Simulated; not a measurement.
# Optical response of a layer of CdH2SO (model structure)

Wanted: the polarisability per area and the absorbance of a CdH2SO (model structure) sheet. The cell was made here by substitution or stacking, whether or not such a phase is known.

Calculated with an electronic-structure code; DFT, PBE, plane-wave PAW, default files, scalar-relativistic, independent-particle optical response without local fields.

**1. Starting point**

The cell holds 5 atoms: 1 Cd, 1 S, 1 O and 2 H. Its edges and angles: a = 3.958 Å, b = 3.958 Å, c = 32.897 Å, α = 90.0°, β = 90.0°, γ = 59.1°. The O of the upper face replaced by S in a single layer of CdH2O2. Vacuum lies along c. The height across the vacuum is the one that the program set for its solve, not the one typed.

**2. Relaxation**

Spectra hang on bond lengths, so the cell is first brought to its minimum.

This step: DFT, PBE, plane-wave PAW, default files, scalar-relativistic, relaxation.

input.yaml

```yaml
crystal:
  lattice:
    - [3.9580341, 0.0, 0.0]
    - [2.03087751, 3.3972887, 0.0]
    - [0.0, 0.0, 20.12061827]
  atoms:
    - { symbol: Cd, position: [0.31739198, 0.32824498, 0.5] }
    - { symbol: S, position: [0.0, 0.0, 0.56195334] }
    - { symbol: O, position: [0.64563695, 0.64563695, 0.43804666] }
    - { symbol: H, position: [0.09091684, 0.91059284, 0.61303153] }
    - { symbol: H, position: [0.73504411, 0.55472011, 0.38696847] }
  periodic: [true, true, false]
kpoints:
  mp_grid: { grid: [8, 8, 1] }
scf:
  occupations: { method: fermi_dirac, width: 0.05 }
hamiltonian:
  xc: pbe
  pseudopotentials: { kind: paw }
output:
  forces: true
  stress: true
relax:
  f_tol: 0.02
  max_steps: 50
  cell: {}
```

Run with:

```console
$ dft run input.yaml --threads 4 --pin off --max-ram 8192MiB --backend cpu --events-out ev --progress --plain --runs-dir out
```

Numbers of over 12 decimals in the logs are rounded to 6 here.

The program printed:

```text
Warning: crystal.periodic: the lattice vector that does not repeat stood 0.000° off the slab's normal, 20.121 Å along it as the deck builds it. The run solves the slab on a vector along the normal, 32.897 Å long, with every atom where it was (on the deck's vector they left 15.57 Å outside them, and the widest stretch free of ions among them is 1.25 Å). A fractional position that the run reports is one of the run's ce [...]
crystal.periodic: the lattice vector that does not repeat stood 0.000° off the slab's normal, 20.121 Å along it as the deck builds it. The run solves the slab on a vector along the normal, 32.897 Å long, with every atom where it was (on the deck's vector they left 15.57 Å outside them, and the widest stretch free of ions among them is 1.25 Å). A fractional position that the run reports is one of the run's cell, which [...]
Engine: dft, x86_64-unknown-linux-gnu
Pseudopotentials: kind: paw
Pseudopotential: Cd, paw, valence charge 20, recommended cutoff 420 eV (normal), Cd.paw
Pseudopotential: S, paw, valence charge 6, recommended cutoff 420 eV (normal), S.paw
Pseudopotential: O, paw, valence charge 6, recommended cutoff 420 eV (normal), O.paw
Pseudopotential: H, paw, valence charge 1, recommended cutoff 420 eV (normal), H.paw
Functional definition: PBE
  parameter kappa = 0.804
  parameter beta = 0.066725
  exchange = pbe_x(kappa = kappa, mu = beta*pi^2/3)
  correlation = pbe_c(beta = beta)
Crystal: 5 atoms, lattice volume = 442.353 Å³
Basis set: ecut = 420 eV, 8761 PW (Γ), exchange–correlation on 54×54×450 points (8 copies of the dense FFT grid, shifted against one another)
Bands: 22, of which v1, the nominal top of the filled ones, is band 17 counted from 1 (16 counted from 0)
Symmetry: 1 space group operations
Space group: P1 (ITA 1), of the structure as read, at distance tolerance 7.6e-5 Å
k-points: 34 of 64 (time reversal used)
Non-local potential: Cd, projectors of the file, l = 0: 3, l = 1: 2, l = 2: 2, l = 3: 1
Non-local potential: S, projectors of the file, l = 0: 2, l = 1: 2, l = 2: 2
Non-local potential: O, projectors of the file, l = 0: 2, l = 1: 2, l = 2: 1
Non-local potential: H, projectors of the file, l = 0: 2, l = 1: 1
PAW form: soft (Blöchl's): semilocal exchange-correlation on the pseudo side does not see the compensation charge
PAW one-centre angular grid: Cd, 590 points (default); XC on 64 Gauss nodes
PAW one-centre angular grid: S, 110 points (default); XC on 64 Gauss nodes
PAW one-centre angular grid: O, 110 points (default); XC on 64 Gauss nodes
PAW one-centre angular grid: H, 110 points (default); XC on 64 Gauss nodes
Initial density: superposition of atomic densities (neutral atoms: chi_scale 0, normalization atom), corrected by the library's trained network
Initial wavefunctions: pseudopotential atomic-orbital guess
Functional: x = pbe(κ = 0.804, μ = 0.219515), c = pbe(β = 0.066725)
SCF iter   1: F=—  HF=-9754.237257 eV  |F-HF|=—  |Δ(HF+E_count)|=         —  Δρ=1.13e-3  dr2=2.27e-2  ethr=1.77e-3  ⟨swp⟩=12.6  Hψ=5664  notcnv=0
preconditioner: auto → Resta (q_TF=auto, 1.779 Å⁻¹)  ε∞=1.6  [insulator: Δε(μ)=2.504 eV  Ē_g=11.679 eV  σ=0.050 eV  W_gap=1.00  n_scr=18 (ndim 8)  ℏωp=9.0 eV  f_vac=0.810  D(μ)=0.00/eV (n_scr^D=0)  ε∞_Penn≈1.6  vacuum switching on, ρ_ref=9.9e-3 e/Å³]
SCF iter   2: F=—  HF=-9754.234564 eV  |F-HF|=—  |Δ(HF+E_count)|=   2.69e-3  Δρ=7.48e-4  dr2=5.11e-3  ethr=6.69e-5  ⟨swp⟩=3.4  Hψ=1725  notcnv=0  defer=33
SCF iter   3: F=—  HF=-9754.234768 eV  |F-HF|=—  |Δ(HF+E_count)|=   2.04e-4  Δρ=3.33e-4  dr2=1.29e-3  ethr=1.50e-5  ⟨swp⟩=2.8  Hψ=1289  notcnv=0  defer=33
SCF iter   4: F=—  HF=-9754.235257 eV  |F-HF|=—  |Δ(HF+E_count)|=   4.88e-4  Δρ=2.43e-4  dr2=2.60e-4  ethr=3.79e-6  ⟨swp⟩=2.8  Hψ=1309  notcnv=0  defer=33
SCF iter   5: F=—  HF=-9754.235214 eV  |F-HF|=—  |Δ(HF+E_count)|=   4.29e-5  Δρ=9.75e-5  dr2=3.71e-5  ethr=7.65e-7  ⟨swp⟩=2.2  Hψ=1206  notcnv=0  defer=33
SCF iter   6: F=—  HF=-9754.235117 eV  |F-HF|=—  |Δ(HF+E_count)|=   9.69e-5  Δρ=2.57e-5  dr2=2.02e-6  ethr=1.09e-7  ⟨swp⟩=2.2  Hψ=1190  notcnv=0  defer=33
SCF iter   7: F=—  HF=-9754.235120 eV  |F-HF|=—  |Δ(HF+E_count)|=   2.91e-6  Δρ=5.99e-6  dr2=1.62e-7  ethr=5.93e-9  ⟨swp⟩=2.7  Hψ=1298  notcnv=0  defer=33
SCF iter   8: F=-9754.235120 eV  HF=-9754.235120 eV  |F-HF|=2.76e-9  |Δ(HF+E_count)|=   2.34e-7  Δρ=1.75e-6  dr2=1.31e-8  ethr=2.94e-10  ⟨swp⟩=5.5  Hψ=2913  notcnv=0
SCF 1 converged in 8 iterations: F = -9754.235120 eV  dr2 = 1.31e-8
  greatest PAW one-centre occupation: 1.000 electrons in one spin orbital (limit 2), on the Cd atom at site 0 (counted from 0), in its partial waves of l = 0
relax step   1: F+E_penalty+E_count = -9754.23512002 eV  Δ(F+E_penalty+E_count) = +0.000e0 eV  max|allowed force component| = 1.296e1 eV/Å  Δτ_max = 0.0000 Å  P = +0.004 N/m  Ω = 442.353 Å³  fix = [c, alpha, beta]  reactions: c +0.000 N/m; alpha +0.000, beta +0.000 N/m/rad  (8 SCF iters, dr2 threshold 1.00e-7 eV, accepted)
Crystal: 5 atoms, lattice volume = 440.488 Å³
Basis set: ecut = 420 eV, 8713 PW (Γ), exchange–correlation on 54×54×450 points (8 copies of the dense FFT grid, shifted against one another)
Initial density: handed on by an earlier stage of this run
Initial wavefunctions: those handed on with the density
iter 1 solved again at ethr=1.67e-3 eV; its pass at ethr=3.10e-3 eV (dr2=5.67e-1 eV) is discarded
SCF iter   1: F=—  HF=-9755.860542 eV  |F-HF|=—  |Δ(HF+E_count)|=         —  Δρ=1.13e-2  dr2=5.73e-1  ethr=1.67e-3  ⟨swp⟩=1.1  Hψ=4995  notcnv=0
preconditioner: auto → Resta (q_TF=auto, 1.780 Å⁻¹)  ε∞=1.6  [insulator: Δε(μ)=2.246 eV  Ē_g=11.750 eV  σ=0.050 eV  W_gap=1.00  n_scr=18 (ndim 8)  ℏωp=9.0 eV  f_vac=0.816  D(μ)=0.00/eV (n_scr^D=0)  ε∞_Penn≈1.6  vacuum switching on, ρ_ref=1.0e-2 e/Å³]
SCF iter   2: F=—  HF=-9755.710240 eV  |F-HF|=—  |Δ(HF+E_count)|=   1.50e-1  Δρ=5.01e-3  dr2=4.70e-2  ethr=1.67e-3  ⟨swp⟩=4.7  Hψ=2561  notcnv=0  defer=33
SCF iter   3: F=—  HF=-9755.707359 eV  |F-HF|=—  |Δ(HF+E_count)|=   2.88e-3  Δρ=1.75e-3  dr2=1.03e-2  ethr=1.38e-4  ⟨swp⟩=3.4  Hψ=1543  notcnv=0  defer=33
SCF iter   4: F=—  HF=-9755.707325 eV  |F-HF|=—  |Δ(HF+E_count)|=   3.47e-5  Δρ=6.97e-4  dr2=2.72e-3  ethr=3.04e-5  ⟨swp⟩=3.1  Hψ=1337  notcnv=0  defer=33
SCF iter   5: F=—  HF=-9755.707137 eV  |F-HF|=—  |Δ(HF+E_count)|=   1.88e-4  Δρ=2.18e-4  dr2=1.44e-4  ethr=8.00e-6  ⟨swp⟩=2.6  Hψ=1321  notcnv=0  defer=30
SCF iter   6: F=—  HF=-9755.707144 eV  |F-HF|=—  |Δ(HF+E_count)|=   7.10e-6  Δρ=1.23e-4  dr2=5.75e-5  ethr=4.23e-7  ⟨swp⟩=2.6  Hψ=1266  notcnv=0  defer=30
[...]
relax step   9: F+E_penalty+E_count = -9756.10463230 eV  Δ(F+E_penalty+E_count) = -2.876e-2 eV  max|allowed force component| = 1.135e-1 eV/Å  Δτ_max = 0.1814 Å  P = +0.050 N/m  Ω = 436.380 Å³  energy of the carried Pulay correction = +1.833e-3 eV  fix = [c, alpha, beta]  reactions: c -0.000 N/m; alpha +0.000, beta -0.000 N/m/rad  (8 SCF iters, dr2 threshold 5.00e-7 eV, accepted)
relax step  10: F+E_penalty+E_count = -9756.09779992 eV  Δ(F+E_penalty+E_count) = +6.832e-3 eV  max|allowed force component| = 8.153e-1 eV/Å  Δτ_max = 0.1950 Å  P = +0.017 N/m  Ω = 433.414 Å³  energy of the carried Pulay correction = +2.752e-3 eV  fix = [c, alpha, beta]  (7 SCF iters, dr2 threshold 5.00e-7 eV, rejected (line search))
relax step  11: F+E_penalty+E_count = -9756.11595870 eV  Δ(F+E_penalty+E_count) = -1.133e-2 eV  max|allowed force component| = 4.710e-2 eV/Å  Δτ_max = 0.0975 Å  P = -0.054 N/m  Ω = 433.546 Å³  energy of the carried Pulay correction = +2.711e-3 eV  fix = [c, alpha, beta]  reactions: c +0.000 N/m; alpha +0.000, beta -0.000 N/m/rad  (10 SCF iters, accepted)
relax step  12: F+E_penalty+E_count = -9756.11983832 eV  Δ(F+E_penalty+E_count) = -3.880e-3 eV  max|allowed force component| = 2.178e-1 eV/Å  Δτ_max = 0.0956 Å  P = -0.034 N/m  Ω = 430.971 Å³  energy of the carried Pulay correction = +3.514e-3 eV  fix = [c, alpha, beta]  reactions: c -0.000 N/m; alpha +0.000, beta -0.000 N/m/rad  (7 SCF iters, dr2 threshold 1.39e-7 eV, accepted)
relax step  13: F+E_penalty+E_count = -9756.12321895 eV  Δ(F+E_penalty+E_count) = -3.381e-3 eV  max|allowed force component| = 1.013e-2 eV/Å  Δτ_max = 0.0315 Å  P = -0.013 N/m  Ω = 427.322 Å³  energy of the carried Pulay correction = +4.660e-3 eV  fix = [c, alpha, beta]  reactions: c -0.000 N/m; alpha -0.000, beta +0.000 N/m/rad  (6 SCF iters, dr2 threshold 5.00e-7 eV, accepted)
relax step  14: F+E_penalty+E_count = -9756.12503673 eV  Δ(F+E_penalty+E_count) = -1.818e-3 eV  max|allowed force component| = 1.034e-2 eV/Å  Δτ_max = 0.0000 Å  P = +0.004 N/m  Ω = 427.322 Å³  fix = [c, alpha, beta]  reactions: c -0.000 N/m; alpha +0.000, beta -0.000 N/m/rad  stress off target by 1.05e-1 N/m on what of the cell is left free  SCF on the basis re-selected at this cell (its energy is not comparable with the rows above)  (8 SCF iters)
relax step  15: F+E_penalty+E_count = -9756.12547775 eV  Δ(F+E_penalty+E_count) = -4.410e-4 eV  max|allowed force component| = 1.708e-2 eV/Å  Δτ_max = 0.0094 Å  P = -0.009 N/m  Ω = 427.329 Å³  energy of the carried Pulay correction = -1.872e-5 eV  fix = [c, alpha, beta]  reactions: c -0.000 N/m; alpha +0.000, beta -0.000 N/m/rad  (7 SCF iters, dr2 threshold 1.31e-8 eV, accepted)
Basis set: ecut = 420 eV, 8325 PW (Γ), exchange–correlation on 60×50×450 points (8 copies of the dense FFT grid, shifted against one another)
iter 1 solved again at ethr=2.01e-6 eV; its pass at ethr=3.10e-3 eV (dr2=6.85e-4 eV) is discarded
SCF iter   1: F=—  HF=-9756.125083 eV  |F-HF|=—  |Δ(HF+E_count)|=         —  Δρ=2.23e-5  dr2=1.21e-7  ethr=2.01e-6  ⟨swp⟩=4.1  Hψ=7500  notcnv=0
eigensolver tolerance schedule: the retry pair's looser diagonalisation over-reported the residual by 5676.44 of it (diagonalisation noise at an unbounded share of the residual, at the tolerance the schedule requests for it); recorded, not acted on — ethr = c·dr2/N_el stays at c = 1.0e-1
preconditioner: auto → Resta (q_TF=auto, 1.789 Å⁻¹)  ε∞=1.6  [insulator: Δε(μ)=1.810 eV  Ē_g=11.406 eV  σ=0.050 eV  W_gap=1.00  n_scr=18 (ndim 8)  ℏωp=9.2 eV  f_vac=0.809  D(μ)=0.00/eV (n_scr^D=0)  ε∞_Penn≈1.6  vacuum switching on, ρ_ref=9.4e-3 e/Å³]
SCF iter   2: F=—  HF=-9756.125350 eV  |F-HF|=—  |Δ(HF+E_count)|=   2.66e-4  Δρ=1.12e-5  dr2=4.62e-8  ethr=3.55e-10  ⟨swp⟩=4.5  Hψ=2285  notcnv=0
SCF iter   3: F=—  HF=-9756.125466 eV  |F-HF|=—  |Δ(HF+E_count)|=   1.16e-4  Δρ=4.13e-6  dr2=1.48e-8  ethr=1.36e-10  ⟨swp⟩=2.0  Hψ=1201  notcnv=0
SCF iter   4: F=—  HF=-9756.125500 eV  |F-HF|=—  |Δ(HF+E_count)|=   3.39e-5  Δρ=5.78e-7  dr2=1.19e-9  ethr=4.36e-11  ⟨swp⟩=2.4  Hψ=1274  notcnv=0
SCF iter   5: F=—  HF=-9756.125502 eV  |F-HF|=—  |Δ(HF+E_count)|=   1.30e-6  Δρ=2.54e-7  dr2=2.72e-10  ethr=3.49e-12  ⟨swp⟩=3.4  Hψ=1473  notcnv=0
SCF iter   6: F=—  HF=-9756.125502 eV  |F-HF|=—  |Δ(HF+E_count)|=   8.65e-8  Δρ=1.07e-7  dr2=7.05e-11  ethr=1.00e-12  ⟨swp⟩=2.2  Hψ=1196  notcnv=0
SCF iter   7: F=-9756.125502 eV  HF=-9756.125502 eV  |F-HF|=1.15e-9  |Δ(HF+E_count)|=  2.73e-10  Δρ=2.81e-8  dr2=5.61e-12  ethr=1.00e-12  ⟨swp⟩=8.2  Hψ=3882  notcnv=0
SCF 16 converged in 7 iterations: F = -9756.125502 eV  dr2 = 5.61e-12
relax step  16: F+E_penalty+E_count = -9756.12550162 eV  Δ(F+E_penalty+E_count) = -2.387e-5 eV  max|allowed force component| = 1.712e-2 eV/Å  Δτ_max = 0.0000 Å  P = -0.009 N/m  Ω = 427.329 Å³  fix = [c, alpha, beta]  reactions: c -0.000 N/m; alpha +0.000, beta -0.000 N/m/rad  stress off target by 2.43e-2 N/m on what of the cell is left free  SCF on the basis re-selected at this cell (its energy is not comparable with the rows above)  (7 SCF iters)
basis re-selected at this cell: Δ(F+E_penalty+E_count) = -2.387e-5 eV, ΔP = +0.001 N/m vs the last step (what re-selecting the basis moved, of the pressure what is left beyond the Pulay correction that the steps carried, after the strain that the cell walked since its last selection, with what the two solves' SCF thresholds leave and, on support functions, any second-order correction that the steps lacked; it is no measure of the basis error at this ecutwfc). The dense FFT grid was sized anew with the basis: this SCF ran on 30×25×225 points, the steps before it on 30×27×225, so part of this shift can come from that change (see relax.cell in the input reference). [rest of the remark cut]
SCF converged after 7 iterations
Free energy (F): -9756.125502 eV
Harris-Foulkes:  -9756.125502 eV  (|F-HF|=1.15e-9)
Internal energy: -9756.125502 eV  (E = F + TS)
E sigma→0 (E₀):  -9756.125502 eV
Fermi energy:    -3.546529 eV
--- Per-component energies (eV) ---
  E_band       = -892.736419
  E_kinetic    = 812.411828
  E_local      = -61117.952224  (includes V_loc(G=0)·N_el)
  E_nonlocal   = 115.062365
  E_hartree    = 30153.169715
  E_xc         = -363.821392
  E_vxc        = -423.890949  (∫ρ·V_xc dr)
  E_paw        = -4844.352335  (= ΣΔE_a)
  E_vpaw       = -584.706825  (= ΣTr[D̂ρ^β])
  E_aug_tail   = -0.000001  (compensation charges beyond the density's cutoff)
  E_ewald      = 25489.356542
  E_smearing   = -0.000000  (= −TS)
  E_closure    = 0.000000  (closes the sum)
  Σ components = -9756.125502   (vs F -9756.125502, Δ=0.00e0)
--- Forces (eV/Å), atoms counted from 1 ---
  atom   1  Cd     0.00127974    -0.00818566    -0.01712095
  atom   2  S     -0.00138482     0.00275676    -0.00088058
  atom   3  O      0.00011573     0.00237005     0.01000904
  atom   4  H      0.00002385    -0.00354638    -0.00012232
  atom   5  H     -0.00003449     0.00660542     0.00811499
  max |Σ_I F_I| component: 1.90e-7 eV/Å
--- 2D stress c σ (N/m, compression-positive) ---
        0.006332      -0.005142       0.000000
       -0.005142      -0.023423      -0.000000
        0.000000      -0.000000       0.000000
  P = ½ c Tr σ = -0.0085 N/m
--- Relaxed structure (14 steps of the walk, 13 accepted, 2 SCFs on fresh bases) ---
  F+E_penalty+E_count = -9756.12550162 eV   max|allowed force component| = 1.712e-2 eV/Å   (the final SCF, on the basis selected at the relaxed cell)
  cell:  # Å, volume = 427.3291 Å³
    - [4.194379, -0.037153, 0]
    - [2.120257, 3.078195, 0]
    - [0, 0, 32.897057]
  atoms:
    - { symbol: Cd, position: [0.347655, 0.323278, 0.299985] }
    - { symbol: S, position: [-0.00608245, 0.019124, 0.343474] }
    - { symbol: O, position: [0.673610, 0.661848, 0.269106] }
    - { symbol: H, position: [0.104521, 0.766199, 0.376917] }
    - { symbol: H, position: [0.669286, 0.668746, 0.239577] }
```

Elapsed: 34 s, on 4 threads of AMD EPYC 9R45 (Zen 5), shared host; peak memory 0.9 GiB.

With the open boundary the program solves in a cell lengthened to 32.9 Å along the normal; volumes below are of that cell.

The steps of the relaxation:

```csv
step,energy less that of the first step (eV),largest force component (eV/Å),volume (Å³)
1,0.0000,12.9579,442.35
2,-1.4720,4.4142,440.49
3,-1.7254,1.6395,437.41
4,-1.8201,0.5173,437.83
5,-1.8280,0.2149,437.38
6,-1.8335,0.0279,437.91
7,-1.8348,0.0351,438.36
8,-1.8408,0.2859,441.08
9,-1.8695,0.1135,436.38
10,-1.8627,0.8153,433.41
11,-1.8808,0.0471,433.55
12,-1.8847,0.2178,430.97
13,-1.8881,0.0101,427.32
14*,-1.8899,0.0103,427.32
15,-1.8904,0.0171,427.33
16*,-1.8904,0.0171,427.33
```

Relaxation steps marked * repeat the geometry before them on a plane-wave basis chosen anew for their cell, so energy and pressure can jump there. Relaxation step 10 was tried and not accepted.

```csv
cell as run,before,after,change
a (Å),3.958,4.195,+6.0 %
b (Å),3.958,3.738,-5.6 %
γ (°),59.13,55.95,-5.4 %
```

The atoms that moved most (Å, along periodic axes as changes of fractional coordinates times the final cell, across vacuum about the mean position):

```csv
atom,dx,dy,dz,length
H4,-0.249,-0.445,0.065,0.514
H5,-0.034,0.353,0.095,0.368
Cd1,0.116,-0.016,-0.192,0.225
O3,0.152,0.049,0.039,0.164
S2,0.015,0.059,-0.008,0.061
```

The relaxed structure:

```xyz
5
Lattice="4.1944 -0.0372 0.0000 2.1203 3.0782 0.0000 0.0000 0.0000 32.8971" Properties=species:S:1:pos:R:3
Cd    2.1436    0.9822    9.8686
S     0.0150    0.0591   11.2993
O     4.2287    2.0123    8.8528
H     2.0629    2.3546   12.3995
H     4.2252    2.0337    7.8814
```

The relaxation ends with a largest force component of 0.017 eV/Å.

(Continued in part 2 of 2.)

[Logs are printed without paths, hosts, clocks, repeated set-up lines and the standing remarks that a program may print on its own settings, such as how far it seeks lower states.]

[Hosts, paths, dates, database ids (printed as entryN), source tags and the programs' standing remarks are cut or masked in the printed files.]
